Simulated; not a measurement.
## Charge state +1 of V_K (site 2) in K3YF6 (P2_1/c)

One charge state (+1) of a vacancy in K3YF6 (P2_1/c), run in a cell of 60 host atoms with 1 K taken out.

Method: plane-wave PAW DFT, PBEsol; relaxation and single points of a defect supercell at fixed charge in a uniform background.

## Step 1: The structure

The cell holds 59 atoms: 17 K, 6 Y and 36 F. Cell: a = 14.166 Å, b = 9.071 Å, c = 10.839 Å, α = 67.1°, β = 120.0°, γ = 106.3°. It derives from K3YF6 (space group P2_1/c). Nearest the centre at fractional (0.425, 0.128, 0.742): F34 at 2.62 Å, F54 at 2.64 Å, F37 at 2.64 Å, F31 at 2.67 Å, F40 at 2.83 Å, F58 at 3.01 Å, F49 at 3.11 Å, F43 at 3.47 Å. The cell carries charge +1.

As a file:

```xyz
59
Lattice="12.5641 6.5432 -0.0336 -6.2821 6.5432 0.0168 -6.0781 0.0000 8.9747" Properties=species:S:1:pos:R:3 pbc="T T T"
K    -9.1487    6.8906    6.8140
K    -2.8666    6.8906    6.7972
K     3.4154    6.8906    6.7804
K    -6.2504    3.6190    6.6648
K     0.0316   10.1622    6.6480
K    -3.2114    6.1959    2.1775
K     3.0706    6.1959    2.1607
K     9.3527    6.1959    2.1439
K     0.1724    2.9243    2.3099
K     0.1724    9.4675    2.3099
K     6.4544    9.4675    2.2931
K    -6.1801    6.5432    4.4957
K     0.1020    6.5432    4.4789
K     6.3841    6.5432    4.4621
K    -3.1410    3.2716    0.0084
K     3.1410    3.2716   -0.0084
K     3.1410    9.8149   -0.0084
Y    -3.0390    3.2716    4.4873
Y     3.2430    3.2716    4.4705
Y     3.2430    9.8149    4.4705
Y     0.0000    0.0000    0.0000
Y     0.0000    6.5432    0.0000
Y     6.2821    6.5432   -0.0168
F    -0.7092    0.4224    2.0048
F    -0.7092    6.9657    2.0048
F     5.5728    6.9657    1.9880
F    -2.3298    3.6941    2.4825
F     3.9522    3.6941    2.4658
F     3.9522   10.2373    2.4658
F    -5.3688    6.1208    6.9699
F     0.9132    6.1208    6.9531
F     0.9132   12.6641    6.9531
F    -3.7482    2.8492    6.4921
F    -3.7482    9.3924    6.4921
F     2.5338    9.3924    6.4753
F    -7.1741    1.7454    8.2812
F    -7.1741    8.2887    8.2812
F    -0.8920    8.2887    8.2644
F    -8.2251    5.0171    5.1976
F    -1.9430    5.0171    5.1808
F     4.3390    5.0171    5.1640
F     1.0960    4.7978    0.6935
F     7.3781    4.7978    0.6767
F     7.3781   11.3411    0.6767
F    -4.1350    8.0694    3.7938
F     2.1470    8.0694    3.7771
F     8.4291    8.0694    3.7603
F    -4.7985    4.4427    4.0430
F     1.4836    4.4427    4.0262
F     1.4836   10.9860    4.0262
F     1.7594    1.1711    0.4443
F     1.7594    7.7143    0.4443
F     8.0415    7.7143    0.4275
F    -1.2796    2.1005    4.9317
F    -1.2796    8.6438    4.9317
F     5.0025    8.6438    4.9149
F    -7.8375    5.3722    8.5303
F    -1.5554    5.3722    8.5135
F    -1.5554   11.9154    8.5135
```

Known beforehand: the electronic dielectric constant, (2.04, 2.03, 2.02), and the static one, principal values (6.99, 8.32, 23.13), computed on the host (DFPT, PBEsol).

The cell's shortest repeat is 9.1 Å.

## Step 2: Relaxing the atoms, PBEsol

Each atom starts 0.05 Å or so off its site in a random direction. Forces are taken at one point at (¼, ¼, ¼). The cell holds 1 electron fewer than the neutral one, with a uniform background that keeps it neutral on the whole.

A first try with fixed occupations did not converge (80 cycles in all, 34 s). This run has a Fermi–Dirac width of 0.01 eV.

qp1.relax_smeared/input.yaml

```yaml
crystal:
  lattice:
    - [12.56411558, 6.54324948, -0.03358046]
    - [-6.28205779, 6.54324948, 0.01679023]
    - [-6.07805911, 0.0, 8.9746594]
  atoms:
    - { symbol: K, position: [0.11001549, 0.94307041, 0.75789409] }
    - { symbol: K, position: [0.44334882, 0.60973708, 0.75789409] }
    - { symbol: K, position: [0.77668215, 0.27640374, 0.75789409] }
    - { symbol: K, position: [0.09204178, 0.46104412, 0.74210591] }
    - { symbol: K, position: [0.42537511, 0.12771078, 0.74210591] }
    - { symbol: K, position: [0.75870844, 0.79437745, 0.74210591] }
    - { symbol: K, position: [0.22331785, 0.72359626, 0.24210591] }
    - { symbol: K, position: [0.55665118, 0.39026292, 0.24210591] }
    - { symbol: K, position: [0.88998451, 0.05692959, 0.24210591] }
    - { symbol: K, position: [0.24129156, 0.20562255, 0.25789409] }
    - { symbol: K, position: [0.57462489, 0.87228922, 0.25789409] }
    - { symbol: K, position: [0.90795822, 0.53895588, 0.25789409] }
    - { symbol: K, position: [0.16666667, 0.83333333, 0.5] }
    - { symbol: K, position: [0.5, 0.5, 0.5] }
    - { symbol: K, position: [0.83333333, 0.16666667, 0.5] }
    - { symbol: K, position: [0.0, 0.5, 0.0] }
    - { symbol: K, position: [0.33333333, 0.16666667, 0.0] }
    - { symbol: K, position: [0.66666667, 0.83333333, 0.0] }
    - { symbol: "Y", position: [0.16666667, 0.33333333, 0.5] }
    - { symbol: "Y", position: [0.5, 0.0, 0.5] }
    - { symbol: "Y", position: [0.83333333, 0.66666667, 0.5] }
    - { symbol: "Y", position: [0.0, 0.0, 0.0] }
    - { symbol: "Y", position: [0.33333333, 0.66666667, 0.0] }
    - { symbol: "Y", position: [0.66666667, 0.33333333, 0.0] }
    - { symbol: F, position: [0.05599395, 0.00856767, 0.22357624] }
    - { symbol: F, position: [0.38932728, 0.67523434, 0.22357624] }
    - { symbol: F, position: [0.72266062, 0.341901, 0.22357624] }
    - { symbol: F, position: [0.1537138, 0.41084782, 0.27642376] }
    - { symbol: F, position: [0.48704713, 0.07751449, 0.27642376] }
    - { symbol: F, position: [0.82038046, 0.74418116, 0.27642376] }
    - { symbol: F, position: [0.27733938, 0.658099, 0.77642376] }
    - { symbol: F, position: [0.61067272, 0.32476566, 0.77642376] }
    - { symbol: F, position: [0.94400605, 0.99143233, 0.77642376] }
    - { symbol: F, position: [0.17961954, 0.25581884, 0.72357624] }
    - { symbol: F, position: [0.51295287, 0.92248551, 0.72357624] }
    - { symbol: F, position: [0.8462862, 0.58915218, 0.72357624] }
    - { symbol: F, position: [0.00569219, 0.26106281, 0.92226155] }
    - { symbol: F, position: [0.33902552, 0.92772948, 0.92226155] }
    - { symbol: F, position: [0.67235886, 0.59439615, 0.92226155] }
    - { symbol: F, position: [0.00547781, 0.76127719, 0.57773845] }
    - { symbol: F, position: [0.33881114, 0.42794386, 0.57773845] }
    - { symbol: F, position: [0.67214448, 0.09461053, 0.57773845] }
    - { symbol: F, position: [0.32764114, 0.40560385, 0.07773845] }
    - { symbol: F, position: [0.66097447, 0.07227052, 0.07773845] }
    - { symbol: F, position: [0.99430781, 0.73893719, 0.07773845] }
    - { symbol: F, position: [0.32785552, 0.90538947, 0.42226155] }
    - { symbol: F, position: [0.66118886, 0.57205614, 0.42226155] }
    - { symbol: F, position: [0.99452219, 0.23872281, 0.42226155] }
    - { symbol: F, position: [0.11680305, 0.56217338, 0.44987684] }
    - { symbol: F, position: [0.45013638, 0.22884005, 0.44987684] }
    - { symbol: F, position: [0.78346972, 0.89550672, 0.44987684] }
    - { symbol: F, position: [0.16918124, 0.00979519, 0.05012316] }
    - { symbol: F, position: [0.50251457, 0.67646186, 0.05012316] }
    - { symbol: F, position: [0.83584791, 0.34312853, 0.05012316] }
    - { symbol: F, position: [0.21653028, 0.10449328, 0.55012316] }
    - { symbol: F, position: [0.54986362, 0.77115995, 0.55012316] }
    - { symbol: F, position: [0.88319695, 0.43782662, 0.55012316] }
    - { symbol: F, position: [0.16415209, 0.65687147, 0.94987684] }
    - { symbol: F, position: [0.49748543, 0.32353814, 0.94987684] }
    - { symbol: F, position: [0.83081876, 0.99020481, 0.94987684] }
  supercell: [1, 1, 1]
  defects: [{ vacancy: 4 }]
total_charge: 1
basis:
  ecutwfc: 420
  xc_grid: 2
hamiltonian:
  xc: pbesol
kpoints:
  mp_grid: { grid: [1, 1, 1], shift: [0.25, 0.25, 0.25] }
scf:
  occupations: { method: fermi_dirac, width: 0.01 }
  max_iter: 80
output:
  forces: true
  charged_corrections:
    epsilon: [2.04, 2.03, 2.02]
    static_epsilon: [[8.87, 0.0, -5.17], [0.0, 8.32, 0.0], [-5.17, 0.0, 21.25]]
relax:
  f_tol: 0.02
  max_steps: 80
  random_displacement: { amplitude: 0.05, seed: 9684 }
checkpoint:
  write: "../qp1.relax_smeared.run"
  compress: false
  write_wavefunctions: true
  write_every: 100000
```

Started as:

```bash
> dft run input.yaml --threads 4 --pin off --max-ram 7536MiB --backend cpu --events-out ev --progress --plain --runs-dir out
```

Numbers of over 12 decimals in the logs are rounded to 6 here.

Log:

```text
[... repeated set-up lines and file paths are left out, and long positions are rounded to six places ...]
Engine: dft, x86_64-unknown-linux-gnu
Pseudopotentials: kind: paw
Pseudopotential: K, paw, valence charge 9, recommended cutoff 420 eV (normal), K.paw
Pseudopotential: Y, paw, valence charge 11, recommended cutoff 420 eV (normal), Y.paw
Pseudopotential: F, paw, valence charge 7, recommended cutoff 420 eV (normal), F.paw
Functional definition: PBEsol
  exchange = pbesol_x
  correlation = pbesol_c
Crystal: 59 atoms, lattice volume = 1104.709 Å³
Basis set: ecut = 420 eV, 21597 PW (Γ), exchange–correlation on 192×128×150 points (8 copies of the dense FFT grid, shifted against one another)
Bands: 294, of which v1, the nominal top of the filled ones, is band 235 counted from 1 (234 counted from 0)
Symmetry: 1 space group operations
k-points: 1
Non-local potential: K, projectors of the file, l = 0: 3, l = 1: 2, l = 2: 2
Non-local potential: Y, projectors of the file, l = 0: 3, l = 1: 2, l = 2: 2, l = 3: 1
Non-local potential: F, projectors of the file, l = 0: 2, l = 1: 2, l = 2: 1
PAW form: soft (Blöchl's): semilocal exchange-correlation on the pseudo side does not see the compensation charge
PAW frozen core: K, regenerated for the run's functional, and the local potential with it (the file was generated under x = pbe(κ = 0.804, μ = 0.219515), c = pbe(β = 0.066725))
PAW frozen core: Y, regenerated for the run's functional, and the local potential with it (the file was generated under x = pbe(κ = 0.804, μ = 0.219515), c = pbe(β = 0.066725))
PAW frozen core: F, regenerated for the run's functional, and the local potential with it (the file was generated under x = pbe(κ = 0.804, μ = 0.219515), c = pbe(β = 0.066725))
PAW one-centre angular grid: K, 110 points (default); XC on 64 Gauss nodes
PAW one-centre angular grid: Y, 590 points (default); XC on 64 Gauss nodes
PAW one-centre angular grid: F, 110 points (default); XC on 64 Gauss nodes
Initial density: superposition of atomic densities (neutral atoms scaled as one to the charged cell's electrons: chi_scale 0, normalization atom), corrected by the library's trained network
Initial wavefunctions: pseudopotential atomic-orbital guess
Functional: x = pbesol(κ = 0.804, μ = 0.123457), c = pbesol(β = 0.046)
SCF iter   1: F=—  HF=-77453.025535 eV  |F-HF|=—  |Δ(HF+E_count)|=         —  Δρ=4.31e-2  dr2=2.42e1  ethr=1.77e-3  ⟨swp⟩=6.0  Hψ=1113  notcnv=0  defer=12
preconditioner: auto → LDOS  [insulator: Δε(μ)=0.065 eV  Ē_g=16.574 eV  σ=0.010 eV  W_gap=0.92  n_scr=250 (ndim 8)  ℏωp=23.0 eV  f_vac=0.192  D(μ)=15.09/eV (n_scr^D=76)  ε∞_Penn≈2.9  β→1.0]
SCF iter   2: F=—  HF=-77453.304767 eV  |F-HF|=—  |Δ(HF+E_count)|=   2.79e-1  Δρ=4.20e-2  dr2=2.24e1  ethr=1.77e-3  ⟨swp⟩=3.0  Hψ=535  notcnv=0  defer=51
SCF iter   3: F=—  HF=-77452.063435 eV  |F-HF|=—  |Δ(HF+E_count)|=    1.24e0  Δρ=3.21e-2  dr2=9.13e0  ethr=1.77e-3  ⟨swp⟩=3.0  Hψ=600  notcnv=0  defer=53
SCF iter   4: F=—  HF=-77451.949605 eV  |F-HF|=—  |Δ(HF+E_count)|=   1.14e-1  Δρ=3.50e-2  dr2=1.42e1  ethr=1.77e-3  ⟨swp⟩=3.0  Hψ=247  notcnv=0  defer=53
SCF iter   5: F=—  HF=-77451.922492 eV  |F-HF|=—  |Δ(HF+E_count)|=   2.71e-2  Δρ=4.57e-2  dr2=2.36e1  ethr=1.77e-3  ⟨swp⟩=2.0  Hψ=345  notcnv=0  defer=52
SCF iter   6: F=—  HF=-77451.897973 eV  |F-HF|=—  |Δ(HF+E_count)|=   2.45e-2  Δρ=2.91e-2  dr2=7.01e0  ethr=1.77e-3  ⟨swp⟩=2.0  Hψ=244  notcnv=0  defer=52
SCF iter   7: F=—  HF=-77451.797326 eV  |F-HF|=—  |Δ(HF+E_count)|=   1.01e-1  Δρ=3.80e-2  dr2=1.58e1  ethr=1.49e-3  ⟨swp⟩=2.0  Hψ=244  notcnv=0  defer=52
SCF iter   8: F=—  HF=-77451.866765 eV  |F-HF|=—  |Δ(HF+E_count)|=   6.94e-2  Δρ=4.61e-2  dr2=2.49e1  ethr=1.49e-3  ⟨swp⟩=2.0  Hψ=243  notcnv=0  defer=52
SCF iter   9: F=—  HF=-77451.572200 eV  |F-HF|=—  |Δ(HF+E_count)|=   2.95e-1  Δρ=1.66e-2  dr2=3.00e0  ethr=1.49e-3  ⟨swp⟩=1.0  Hψ=242  notcnv=0  defer=52
SCF iter  10: F=—  HF=-77451.571107 eV  |F-HF|=—  |Δ(HF+E_count)|=   1.09e-3  Δρ=3.50e-2  dr2=1.45e1  ethr=6.37e-4  ⟨swp⟩=2.0  Hψ=345  notcnv=0  defer=52  recentre
SCF iter  11: F=—  HF=-77451.906218 eV  |F-HF|=—  |Δ(HF+E_count)|=   3.35e-1  Δρ=2.56e-2  dr2=1.13e1  ethr=6.37e-4  ⟨swp⟩=3.0  Hψ=249  notcnv=0  defer=52
SCF iter  12: F=—  HF=-77451.761178 eV  |F-HF|=—  |Δ(HF+E_count)|=   1.45e-1  Δρ=2.91e-2  dr2=1.52e1  ethr=6.37e-4  ⟨swp⟩=1.0  Hψ=242  notcnv=0  defer=52
SCF iter  13: F=—  HF=-77451.624788 eV  |F-HF|=—  |Δ(HF+E_count)|=   1.36e-1  Δρ=2.95e-2  dr2=1.44e1  ethr=6.37e-4  ⟨swp⟩=1.0  Hψ=339  notcnv=0  defer=52
SCF iter  14: F=—  HF=-77451.643695 eV  |F-HF|=—  |Δ(HF+E_count)|=   1.89e-2  Δρ=2.22e-2  dr2=5.97e0  ethr=6.37e-4  ⟨swp⟩=2.0  Hψ=248  notcnv=0  defer=52
SCF iter  15: F=—  HF=-77451.581191 eV  |F-HF|=—  |Δ(HF+E_count)|=   6.25e-2  Δρ=1.99e-2  dr2=4.63e0  ethr=6.37e-4  ⟨swp⟩=1.0  Hψ=242  notcnv=0  defer=52
SCF iter  16: F=—  HF=-77451.616817 eV  |F-HF|=—  |Δ(HF+E_count)|=   3.56e-2  Δρ=2.23e-2  dr2=5.42e0  ethr=6.37e-4  ⟨swp⟩=3.0  Hψ=591  notcnv=0  defer=52
SCF iter  17: F=—  HF=-77451.574783 eV  |F-HF|=—  |Δ(HF+E_count)|=   4.20e-2  Δρ=1.68e-2  dr2=3.08e0  ethr=6.37e-4  ⟨swp⟩=3.0  Hψ=251  notcnv=0  defer=52
[...]
SCF iter  56: F=—  HF=-77451.443251 eV  |F-HF|=—  |Δ(HF+E_count)|=   6.60e-8  Δρ=2.69e-5  dr2=1.14e-5  ethr=3.72e-9  ⟨swp⟩=1.0  Hψ=240  notcnv=0  defer=54
SCF iter  57: F=-77451.443243 eV  HF=-77451.443251 eV  |F-HF|=8.11e-6  |Δ(HF+E_count)|=   7.86e-9  Δρ=2.45e-5  dr2=9.29e-6  ethr=2.13e-9  ⟨swp⟩=2.0  Hψ=533  notcnv=0
SCF 1 converged in 57 iterations: F = -77451.443243 eV  dr2 = 9.29e-6
  greatest PAW one-centre occupation: 0.993 electrons in one spin orbital (limit 2), on the Y atom at site 22 (counted from 0), in its partial waves of l = 0
relax step   1: F+E_penalty+E_count = -77451.44324273 eV  Δ(F+E_penalty+E_count) = +0.000e0 eV  max|allowed force component| = 9.752e-1 eV/Å  Δτ_max = 0.0000 Å  (57 SCF iters, dr2 threshold 1.00e-5 eV, accepted)
[...]
relax step   2: F+E_penalty+E_count = -77452.04183931 eV  Δ(F+E_penalty+E_count) = -5.986e-1 eV  max|allowed force component| = 4.955e-1 eV/Å  Δτ_max = 0.1951 Å  (43 SCF iters, dr2 threshold 5.94e-5 eV, accepted)
relax step   3: F+E_penalty+E_count = -77452.20664911 eV  Δ(F+E_penalty+E_count) = -1.648e-1 eV  max|allowed force component| = 1.635e-1 eV/Å  Δτ_max = 0.2000 Å  (26 SCF iters, dr2 threshold 1.53e-5 eV, accepted)
relax step   4: F+E_penalty+E_count = -77452.23685601 eV  Δ(F+E_penalty+E_count) = -3.021e-2 eV  max|allowed force component| = 3.460e-2 eV/Å  Δτ_max = 0.1451 Å  (25 SCF iters, dr2 threshold 2.91e-6 eV, accepted)
relax step   5: F+E_penalty+E_count = -77452.23916089 eV  Δ(F+E_penalty+E_count) = -2.305e-3 eV  max|allowed force component| = 4.908e-3 eV/Å  Δτ_max = 0.0465 Å  (23 SCF iters, accepted)
[...]
relax step   6: F+E_penalty+E_count = -77452.23963186 eV  Δ(F+E_penalty+E_count) = -4.710e-4 eV  max|allowed force component| = 1.356e-2 eV/Å  Δτ_max = 0.0434 Å  (23 SCF iters, accepted)
NSCF: frozen V_eff on 1 k-points
the band table was solved once a step of the walk had ended and its energy, with any forces and stress, was formed, with the checks that follow a solve (1192 applications of the Hamiltonian). They found nothing against the state; [...]
SCF converged after 23 iterations
Free energy (F): -77452.239632 eV
Harris-Foulkes:  -77452.239632 eV  (|F-HF|=6.41e-8)
Internal energy: -77452.186479 eV  (E = F + TS)
E sigma→0 (E₀):  -77452.213055 eV
Entropy (-TS):   -0.053153 eV (-0.901 meV/atom)
Fermi energy:    0.474467 eV
--- Per-component energies (eV) ---
  E_band       = -4094.801448
  E_kinetic    = 13576.743531
  E_local      = -38450.520419  (includes V_loc(G=0)·N_el)
  E_nonlocal   = 3191.538261
  E_hartree    = 14207.164989
  E_xc         = -6143.594475
  E_vxc        = -7638.367511  (∫ρ·V_xc dr)
  E_paw        = -36556.654143  (= ΣΔE_a)
  E_vpaw       = -3188.598423  (= ΣTr[D̂ρ^β])
  E_aug_tail   = 0.072954  (compensation charges beyond the density's cutoff)
  E_ewald      = -27281.191797
  E_core_change = 4.254619  (= ΣΔE_core)
  E_smearing   = -0.053153  (= −TS)
  E_closure    = 0.000000  (closes the sum)
  E_deformation_potential = 11.953583  (in the stress; not in F)
  Σ components = -77452.239632   (vs F -77452.239632, Δ=0.00e0)
--- Forces (eV/Å), atoms counted from 1 ---
  atom   1  K      0.00269026    -0.00207729    -0.00153354
  atom   2  K     -0.00168339     0.00075447    -0.00319836
  [... 10 atoms left out ...]
  atom  13  K     -0.00021644     0.00110825     0.00165035
  [... 9 atoms left out ...]
  atom  23  Y     -0.00443626     0.00117070     0.00604982
  [... 7 atoms left out ...]
  atom  31  F      0.00034053    -0.00067695    -0.00588733
  [... 2 atoms left out ...]
  atom  34  F      0.00108544     0.00362349    -0.01040794
  [... 2 atoms left out ...]
  atom  37  F     -0.00316481     0.00468628    -0.00033636
  [... 2 atoms left out ...]
  atom  40  F     -0.00165139    -0.00412356    -0.00163683
  [... 2 atoms left out ...]
  atom  43  F      0.00119253     0.00022425    -0.00173300
  [... 5 atoms left out ...]
  atom  49  F     -0.00956536     0.00148913    -0.00051034
  [... 4 atoms left out ...]
  atom  54  F     -0.00040377     0.00147508     0.00134661
  [... 3 atoms left out ...]
  atom  58  F      0.00027364     0.00075769    -0.00119817
  [... 1 atom left out ...]
  max |Σ_I F_I| component: 2.00e-5 eV/Å
--- Charged-cell corrections in eV (Makov–Payne, q = +1.000 e, ε = [[8.870, 0.000, -5.170], [0.000, 8.320, 0.000], [-5.170, 0.000, 21.250]]) ---
  F (periodic)     = -77452.239632  (uncorrected; the corrections below are reported, never added to it)
  E_corr1          = +0.161852  (monopole, q²α_M/2ε̄L, of the cell on which ε is isotropic)
  F Makov-Payne    = -77452.077780  (F + E_corr1; no measured alignment; for a localised charge, not one spread in a band: unchecked)
  no potential alignment in this run, which stands beside a crystal: run the host's input off dft write-host-input, and read the two finished runs by dft place-levels (neither reads a slab, a wire or a sheet, whose cell leaves a vacuum)
--- Band table (eV) ---
  k-point 0: bands = ["-37.0723", "-37.0664", "-37.0658", "-37.0637", [... 286 left out ...] "11.6053", "11.6323", "11.6770", "11.7204"]
--- Relaxed structure (6 steps of the walk, 6 accepted, 0 SCFs on fresh bases) ---
  F+E_penalty+E_count = -77452.23963186 eV   max|allowed force component| = 1.356e-2 eV/Å
  atoms:
    - { symbol: K, position: [0.110728, 0.942365, 0.753698] }
    - { symbol: K, position: [0.442618, 0.607743, 0.761410] }
    [... 10 atoms left out ...]
    - { symbol: K, position: [0.495694, 0.486711, 0.505641] }
    [... 9 atoms left out ...]
    - { symbol: Y, position: [0.666453, 0.326736, 0.005776] }
    [... 7 atoms left out ...]
    - { symbol: F, position: [0.620526, 0.346885, 0.779697] }
    [... 2 atoms left out ...]
    - { symbol: F, position: [0.539875, 0.894143, 0.725621] }
    [... 2 atoms left out ...]
    - { symbol: F, position: [0.322674, 0.913072, 0.934012] }
    [... 2 atoms left out ...]
    - { symbol: F, position: [0.324316, 0.481874, 0.543656] }
    [... 2 atoms left out ...]
    - { symbol: F, position: [0.670008, 0.068789, 0.093004] }
    [... 5 atoms left out ...]
    - { symbol: F, position: [0.455594, 0.239932, 0.422426] }
    [... 4 atoms left out ...]
    - { symbol: F, position: [0.194573, 0.103523, 0.534768] }
    [... 3 atoms left out ...]
    - { symbol: F, position: [0.507370, 0.346571, 0.973062] }
    [... 1 atom left out ...]
```

Run time: 2 min. Hardware: 4 threads of Intel Xeon 6975P-C (Granite Rapids), shared host; peak memory 2.1 GiB; 7.1 min of CPU time.

Step by step:

```csv
step,energy less that of the first step (eV),largest force component (eV/Å)
1,0.0000,0.9752
2,-0.5986,0.4955
3,-0.7634,0.1635
4,-0.7936,0.0346
5,-0.7959,0.0049
6,-0.7964,0.0136
```

The atoms that moved most (Å, from the sites as typed, ahead of the random displacement, the mean shift of all atoms taken out):

| atom | dx | dy | dz | length |
| --- | --- | --- | --- | --- |
| F40 | -0.318 | 0.258 | -0.310 | 0.514 |
| F34 | 0.499 | -0.009 | 0.011 | 0.500 |
| F58 | -0.166 | 0.216 | 0.202 | 0.339 |
| F49 | 0.161 | 0.109 | -0.252 | 0.318 |
| F55 | 0.126 | 0.077 | -0.259 | 0.298 |
| F37 | -0.189 | -0.203 | 0.100 | 0.295 |
| F54 | -0.181 | -0.150 | -0.143 | 0.275 |
| F38 | 0.103 | 0.096 | 0.211 | 0.254 |

The largest force component ends at 0.0136 eV/Å, within the tolerance of 0.02 eV/Å. The energy fell by 0.80 eV, counted from the randomly displaced start.

The atoms nearest to the centre after the run:

| atom | distance (Å) |
| --- | --- |
| F31 | 2.860 |
| F54 | 2.904 |
| F37 | 2.916 |
| F34 | 3.109 |
| F40 | 3.334 |
| F58 | 3.351 |
| F49 | 3.422 |
| K13 | 3.519 |

[end of part 1 of 2]

[Logs are printed without paths, hosts, clocks, repeated set-up lines and the standing remarks that a program may print on its own settings, such as how far it seeks lower states.]

[Hosts, paths, dates, database ids (printed as entryN), source tags and the programs' standing remarks are cut or masked in the printed files.]

[A defect's name tells the site on which it was built; relaxed atoms can leave that site.]

[For some hosts the program warned that the k-mesh of the response run may be too coarse for force constants and the static dielectric constant; such warnings are not shown here.]
